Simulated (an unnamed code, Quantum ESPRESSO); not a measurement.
# ZrPbO3 (Pm-3m): zone-centre phonons

Which modes does ZrPbO3 (Pm-3m) have at the zone centre?

Main program and level: Quantum ESPRESSO 7.5; DFT LDA, scalar-relativistic, plane waves, JTH PAW pseudopotentials.

This is a report of a sequence of runs, with most program output left out.

### Step 1. Starting point

It takes space group Pm-3m (No. 221, cubic). Conventional cell: a = 4.209 Å, b = 4.209 Å, c = 4.209 Å, α = 90.00°, β = 90.00°, γ = 90.00°. Nearest to Zr lie 6 O at 2.10 Å. Pb has 12 O at 2.98 Å nearest. Nearest to O lie 2 Zr at 2.10 Å. Farther neighbours and most contacts between anions are not listed.

### Step 2. A first look

A cheap run with smearing and empty bands tells whether the crystal has a gap, which decides between fixed occupations and smearing later on.

Contents of probe.in:

```
&control
   calculation = 'scf'
   prefix = 'x'
   outdir = './tmp'
   pseudo_dir = './pseudo'
   tprnfor = .true.
   tstress = .true.
   verbosity = 'high'
/
&system
   ibrav = 0
   nat = 5
   ntyp = 3
   ecutwfc = 50.0
   ecutrho = 250.0
   occupations = 'smearing'
   smearing = 'gaussian'
   degauss = 0.01
/
&electrons
   conv_thr = 1.0d-07
   mixing_beta = 0.7
   electron_maxstep = 100
/
ATOMIC_SPECIES
 Zr     91.2240  Zr.upf
 Pb    207.2000  Pb.upf
 O      15.9990  O.upf
CELL_PARAMETERS angstrom
     4.208933000    0.000000000    0.000000000
     0.000000000    4.208933000    0.000000000
     0.000000000    0.000000000    4.208933000
ATOMIC_POSITIONS crystal
 Zr     0.000000000   0.000000000   0.000000000
 Pb     0.500000000   0.500000000   0.500000000
 O      0.500000000   0.000000000   0.000000000
 O      0.000000000   0.000000000   0.500000000
 O      0.000000000   0.500000000   0.000000000
K_POINTS automatic
 4 4 4 0 0 0
```

Command:

```bash
$ OMP_NUM_THREADS=1 mpirun -n 4 pw.x -nk 4 -in probe.in > probe.out
```

Read from the output:

- volume per atom: 14.91 Å³
- pressure: -11.77 GPa
- gap on the k-mesh: 2.152 eV

A gap of 2.2 eV opens on this mesh, so the crystal is taken as an insulator; the start stands at -12 GPa.

### Step 3. Relaxation

Frequencies change by per cents with a per cent of volume, so the structure is first brought to rest at this level of theory.

Contents of relax.in:

```
&control
   calculation = 'vc-relax'
   prefix = 'x'
   outdir = './tmp'
   pseudo_dir = './pseudo'
   tprnfor = .true.
   tstress = .true.
   forc_conv_thr = 2.0d-05
   etot_conv_thr = 1.0d-07
   nstep = 40
/
&system
   ibrav = 0
   nat = 5
   ntyp = 3
   ecutwfc = 50.0
   ecutrho = 250.0
   occupations = 'fixed'
   nbnd = 24
/
&electrons
   conv_thr = 1.0d-11
   mixing_beta = 0.7
   electron_maxstep = 100
/
&ions
/
&cell
   press_conv_thr = 0.2
/
ATOMIC_SPECIES
 Zr     91.2240  Zr.upf
 Pb    207.2000  Pb.upf
 O      15.9990  O.upf
CELL_PARAMETERS angstrom
     4.208933000    0.000000000    0.000000000
     0.000000000    4.208933000    0.000000000
     0.000000000    0.000000000    4.208933000
ATOMIC_POSITIONS crystal
 Zr     0.000000000   0.000000000   0.000000000
 Pb     0.500000000   0.500000000   0.500000000
 O      0.500000000   0.000000000   0.000000000
 O      0.000000000   0.000000000   0.500000000
 O      0.000000000   0.500000000   0.000000000
K_POINTS automatic
 6 6 6 0 0 0
```

Command:

```bash
$ OMP_NUM_THREADS=1 mpirun -n 4 pw.x -nk 4 -in relax.in > relax.out
```

Step by step:

```csv
step,energy less that of the first step (eV),largest force (eV/Å),pressure (GPa),volume (Å³)
1,0.0000,0.0000,-11.82,74.56
2,-0.2086,0.0000,-2.83,70.16
3,-0.2184,0.0000,0.43,68.88
4,-0.2186,0.0000,-0.01,69.04
5,-0.2186,0.0000,0.00,69.04
6,-0.1982,0.0000,0.10,69.04
```

```csv
"conventional cell, symmetrised",before,after,change
a (Å),4.209,4.102,-2.5 %
b (Å),4.209,4.102,-2.5 %
c (Å),4.209,4.102,-2.5 %
volume (Å³/atom),14.91,13.81,-7.4 %
```

The relaxed structure:

```
CELL_PARAMETERS angstrom
4.10235 0.00000 0.00000
0.00000 4.10235 0.00000
0.00000 0.00000 4.10235
ATOMIC_POSITIONS crystal
Zr 0.00000 0.00000 0.00000
Pb 0.50000 0.50000 0.50000
O 0.50000 0.00000 0.00000
O 0.00000 0.00000 0.50000
O 0.00000 0.50000 0.00000
```

The last row of the table of steps is pw.x's closing run on a basis chosen anew for the final cell, so its energy can jump.

This step gave:

* volume per atom: 13.81 Å³
* pressure: 0.1040 GPa
* gap on the k-mesh: 2.358 eV

The volume changes by -7.4 % from the cell with which this run began.

### Step 4. Relaxation

A variable-cell run keeps the plane waves of its start, so its end shows a stress on a fresh basis; a second run from that cell removes it.

relax.in: that of step 3 with these lines changed.

```diff
@@ -35,5 +35,5 @@
 CELL_PARAMETERS angstrom
-     4.208933000    0.000000000    0.000000000
-     0.000000000    4.208933000    0.000000000
-     0.000000000    0.000000000    4.208933000
+     4.102351105    0.000000000    0.000000000
+     0.000000000    4.102351105    0.000000000
+     0.000000000    0.000000000    4.102351105
 ATOMIC_POSITIONS crystal
```

Little changed from the start: no atom moved by 0.005 Å and no cell edge by 0.1 %.

The last row of the table of steps is pw.x's closing run on a basis chosen anew for the final cell, so its energy can jump.

This step gave:

* volume per atom: 13.82 Å³
* pressure: -0.002 GPa

### Step 5. Self-consistent run for the response

Perturbation theory inherits every error of the wavefunctions, so the threshold is set near the limit of the arithmetic. With a gap, occupations are fixed, which also allows the response to an electric field.

Contents of scf.in:

```
&control
   calculation = 'scf'
   prefix = 'x'
   outdir = './tmp'
   pseudo_dir = './pseudo'
   tprnfor = .true.
   tstress = .true.
/
&system
   ibrav = 0
   nat = 5
   ntyp = 3
   ecutwfc = 50.0
   ecutrho = 250.0
   occupations = 'fixed'
   nbnd = 24
/
&electrons
   conv_thr = 1.0d-12
   mixing_beta = 0.7
   electron_maxstep = 100
/
ATOMIC_SPECIES
 Zr     91.2240  Zr.upf
 Pb    207.2000  Pb.upf
 O      15.9990  O.upf
CELL_PARAMETERS angstrom
     4.103133728    0.000000000    0.000000000
     0.000000000    4.103133728    0.000000000
     0.000000000    0.000000000    4.103133728
ATOMIC_POSITIONS crystal
 Zr     0.000000000   0.000000000   0.000000000
 Pb     0.500000000   0.500000000   0.500000000
 O      0.500000000   0.000000000   0.000000000
 O      0.000000000   0.000000000   0.500000000
 O      0.000000000   0.500000000   0.000000000
K_POINTS automatic
 6 6 6 0 0 0
```

Command:

```bash
$ OMP_NUM_THREADS=1 mpirun -n 4 pw.x -nk 4 -in scf.in > scf.out
```

The cell stands at -0.002 GPa, close enough for phonons.

### Step 6. Zone-centre response

At q = 0 one unit cell holds all displacements; symmetry groups them into irreducible representations that are solved one by one. The response to a field gives ε∞ and the Born charges, which polar modes need.

Contents of ph.in:

```
phonons
&inputph
   prefix = 'x'
   outdir = './tmp'
   fildyn = 'g.dyn'
   tr2_ph = 1.0d-18
   epsil = .true.
/
0.000000000000 0.000000000000 0.000000000000
```

Command:

```bash
$ OMP_NUM_THREADS=1 mpirun -n 4 ph.x -nk 4 -in ph.in > ph.out
```

This step gave:

```yaml
miss_of_the_charge_sum_rule: 0.04924 e
largest_acoustic_frequency_at_the_zone_centre_before_the_sum_rule: -0.82 cm⁻¹
highest_optical_zone_centre_mode_no_lo_to_term: 580.9 cm⁻¹
lowest_optical_zone_centre_mode: -143.7 cm⁻¹
mean_high_frequency_dielectric_constant: 6.987
largest_born_charge_in_size_third_of_the_trace: 5.911 e
```

Born charge (rows field, columns displacement), before the sum rule (e), principal values of the symmetric part by kind of site:

```csv
atom,atoms with these values,low,middle,high,mean
Zr1,1,5.91,5.91,5.91,5.91
Pb2,1,3.89,3.89,3.89,3.89
O3,3,-4.87,-2.49,-2.49,-3.28
```

In full for Zr1:

```
5.91 0.00 0.00
0.00 5.91 0.00
0.00 0.00 5.91
```

High-frequency dielectric tensor:

```
6.99 0.00 0.00
0.00 6.99 0.00
0.00 0.00 6.99
```

The acoustic modes at Γ come out as far as 0.8 cm⁻¹ from zero, where they should vanish, a small numerical error; the Born charges miss their sum rule by 0.049 e, which is fair. The lowest optical mode is imaginary, 144i cm⁻¹, an instability at this level and on this k mesh.

### Step 7. Modes with the sum rule

A rigid shift of the crystal must cost nothing, but grids and finite bases break this; the acoustic sum rule is imposed before the matrix is diagonalised again. With Born charges the intensities follow; a static dielectric tensor has no meaning with imaginary modes.

Contents of dynmat.in:

```
&input
   fildyn = 'g.dyn'
   asr = 'simple'
   fileig = 'dynmat.eig'
   lperm = .true.
/
```

Command:

```bash
$ dynmat.x -in dynmat.in > dynmat.out
```

Unit eigenvectors of the mass-weighted matrix after the sum rule; no LO-TO term. Modes at Γ, with each element's share of the kinetic energy (negative means imaginary):

```csv
mode,frequency (cm⁻¹),Zr %,Pb %,O %
1,-143.7,2,24,74
2,-143.7,2,24,74
3,-143.7,2,24,74
4,0.0,26,60,14
5,0.0,26,60,14
6,0.0,26,60,14
7,18.5,0,0,100
8,18.5,0,0,100
9,18.5,0,0,100
10,152.5,67,16,17
11,152.5,67,16,17
12,152.5,67,16,17
13,580.9,5,0,95
14,580.9,5,0,95
15,580.9,5,0,95
```

Displacements in mode 1 (-143.7 cm⁻¹), the largest set to 1:
```
Zr1  0.01 -0.01  0.10
Pb2 -0.01  0.03 -0.23
O3   0.02 -0.13  1.00
O4   0.05 -0.13  0.41
O5   0.05 -0.05  1.00
```

Displacements in mode 13 (580.9 cm⁻¹), the largest set to 1:
```
Zr1  0.00  0.10 -0.10
Pb2  0.00  0.00  0.00
O3   0.00  0.18 -0.18
O4   0.00  0.18  1.00
O5   0.00 -1.00 -0.18
```

Degenerate modes summed, no LO-TO term; imaginary modes left out. Lines of the infrared spectrum (strongest = 100):

```csv
position (cm⁻¹),lines merged,"IR intensity, relative"
19,3,0.0
153,3,37
581,3,100
```

The rule moves no optical mode by more than 0.3 cm⁻¹.

### Step 8. Sum rules set otherwise: a sum rule for molecules or wires on a crystal

This rule also removes rotations, which suits wires and not a crystal; it is tried to see the harm.

Contents of dynmat.in:

```
&input
   fildyn = 'g.dyn'
   asr = 'one-dim'
   fileig = 'dynmat.eig'
   lperm = .true.
/
```

Command:

```bash
$ dynmat.x -in dynmat.in > dynmat.out
```

The program raised no error, yet the settings are not those of a careful run.

The fault: a sum rule for molecules or wires on a crystal; 1 optical mode is projected out to zero frequency, as if it were a rotation.

For a crystal the rule has to be 'simple' or 'crystal'.

Zone-centre frequencies as printed; negative means imaginary. Modes:

```csv
mode,frequency (cm⁻¹)
1,-168
2,-143.7
3,-143.7
4,0
5,0
6,0
7,0
8,18.26
9,18.26
10,152.5
11,152.5
12,181.6
13,548.4
14,580.9
15,580.9
```

### Step 9. Modes along a direction of q (1 0 0)

A longitudinal polar mode sets up a macroscopic field that stiffens it; the term hangs on the direction from which q goes to zero.

Contents of dynmat.in:

```
&input
   fildyn = 'g.dyn'
   asr = 'simple'
   fileig = 'dynmat.eig'
   q(1) = 1.0
   q(2) = 0.0
   q(3) = 0.0
/
```

Command:

```bash
$ dynmat.x -in dynmat.in > dynmat.out
```

This step gave:

```yaml
highest_mode_moved_by_the_lo_to_term: 711.9 cm⁻¹
```

Zone-centre frequencies as printed; negative means imaginary. Modes:

```csv
mode,frequency (cm⁻¹)
1,-143.7
2,-143.7
3,0
4,0
5,0
6,18.51
7,18.51
8,18.51
9,86.43
10,152.5
11,152.5
12,318.2
13,580.9
14,580.9
15,711.9
```

The field moves 3 modes; the highest of them now lies at 712 cm⁻¹, where the highest that moved away lay at 581.

### Step 10. A second program

The same cell goes through another code, with its own cutoff. The potentials differ. Its k mesh is centred on Γ.

This step: DFT LDA, scalar-relativistic, plane waves, PAW (unnamed code).

Contents of input.yaml:

```yaml
crystal:
  lattice:
    - [4.103133728, 0.0, 0.0]
    - [0.0, 4.103133728, 0.0]
    - [0.0, 0.0, 4.103133728]
  atoms:
    - { symbol: Zr, position: [0.0, 0.0, 0.0] }
    - { symbol: Pb, position: [0.5, 0.5, 0.5] }
    - { symbol: O, position: [0.5, 0.0, 0.0] }
    - { symbol: O, position: [0.0, 0.0, 0.5] }
    - { symbol: O, position: [0.0, 0.5, 0.0] }
kpoints:
  mp_grid: { grid: [6, 6, 6] }
hamiltonian:
  xc: lda
scf:
  occupations: { method: fixed }
output:
  eigenvalues: true
phonons:
  method: dfpt
  dielectric: true
  rigid_motions: translations
```

Command:

```bash
$ dft run input.yaml --threads 4 --pin off --max-ram 8192MiB --backend cpu --events-out ev --progress --plain --runs-dir out
```

The job ended after 29 s (4 threads; peak memory 0.94 GiB).

This step gave:

```yaml
gap_on_the_k_mesh: 2.363 eV
sum_rule_residual_before_enforcement: 7.98e-5 eV/Å²
miss_of_the_charge_sum_rule: 0.01179 e
estimated_error_of_the_dielectric_tensor: 0.02823
estimated_error_of_the_born_charges: 0.04545 e
highest_optical_zone_centre_mode_no_lo_to_term: 583.1 cm⁻¹
lowest_optical_zone_centre_mode: -144.5 cm⁻¹
mean_high_frequency_dielectric_constant: 6.930
largest_born_charge_in_size_third_of_the_trace: 5.91 e
highest_mode_moved_by_the_lo_to_term: 714.9 cm⁻¹
```

Transverse modes; imaginary modes left out. Infrared lines, with heights relative to the strongest:

```csv
position (cm⁻¹),label,"IR intensity ((D/Å)²/amu), degenerate modes summed, relative"
151,T1u,36
583,T1u,100
```

The log warns that the force constants on this k mesh are to be taken as unconverged.

### Step 11. Side by side: QE JTH and the unnamed code, PAW

Numbers from this step:

| Quantity | Value |
| --- | --- |
| root-mean-square difference | 13.6 cm⁻¹ |
| largest difference | 27.06 cm⁻¹ |

The 12 of 12 modes that differ most. Frequencies side by side:

```csv
q (reciprocal lattice),mode,QE JTH (cm⁻¹),"unnamed code, PAW (cm⁻¹)"
0 0 0,1,-143.7,-144.5
0 0 0,2,-143.7,-144.5
0 0 0,3,-143.7,-144.5
0 0 0,7,18.51,-8.55
0 0 0,8,18.51,-8.55
0 0 0,9,18.51,-8.55
0 0 0,10,152.5,151.3
0 0 0,11,152.5,151.3
0 0 0,12,152.5,151.3
0 0 0,13,580.9,583.1
0 0 0,14,580.9,583.1
0 0 0,15,580.9,583.1
```

The two runs side by side. Further quantities:

```csv
quantity,QE JTH,"unnamed code, PAW"
mean ε∞,6.987,6.93
"largest Born charge in size (e; the first before, the second after the charge sum rule)",5.911,5.91
summed IR intensity ((D/Å)²/amu),187,187.3
```

At the zone centre the largest difference (acoustic modes at Γ apart) is 5 % of the highest mode, but 146 % of the mode at 19 cm⁻¹ on which it sits.

### Step 12. Outcome

```
space group after relaxation                                           : Pm-3m
volume per atom                                                        : 13.8 Å³
gap on the k-mesh                                                      : 2.36 eV
highest optical zone-centre mode (no LO-TO term)                       : 580.9 cm⁻¹
lowest optical zone-centre mode                                        : -143.7 cm⁻¹
highest mode moved by the LO-TO term                                   : 711.9 cm⁻¹
mean high-frequency dielectric constant                                : 6.99
largest Born charge in size (third of the trace)                       : 5.91 e
imaginary optical modes at the zone centre (no q mesh in this session) : yes
largest difference from the unnamed code, PAW                                    : 27.1 cm⁻¹
```

In words: At the LDA level the optical modes of ZrPbO3 (Pm-3m) at the zone centre (no LO-TO term) run from 144i to 581 cm⁻¹, so the structure is a saddle point, with 3 modes beyond 10i cm⁻¹ there. Along the directions run, the highest mode that the macroscopic field moves lies at 712 cm⁻¹. Of the 12 optical modes, 9 are infrared active alone and 3 are silent. QE JTH and the unnamed code, PAW differ by 13.6 cm⁻¹ in the root mean square and by 27.1 cm⁻¹ at most, 4.7 % of the highest mode compared (acoustic modes at Γ left out); the two use different potentials, and the cell was not relaxed for the second set. These are harmonic frequencies at zero temperature: anharmonic shifts and linewidths and thermal expansion are left out. Spin-orbit coupling is left out, which can matter for the heavy elements here. The unnamed code's log warns that force constants on this k mesh are to be taken as unconverged, an error that the frequencies of both programs share. The structure comes from a database and need not be the phase that is stable at ambient conditions.

[Host names and launcher messages were left out of these logs when they were recorded.]

[Logs are printed without paths, hosts, clocks, repeated set-up lines and the standing remarks that a program may print on its own settings, such as how far it seeks lower states.]

[Hosts, paths, dates, database ids (printed as entryN), source tags and the programs' standing remarks are cut or masked in the printed files.]
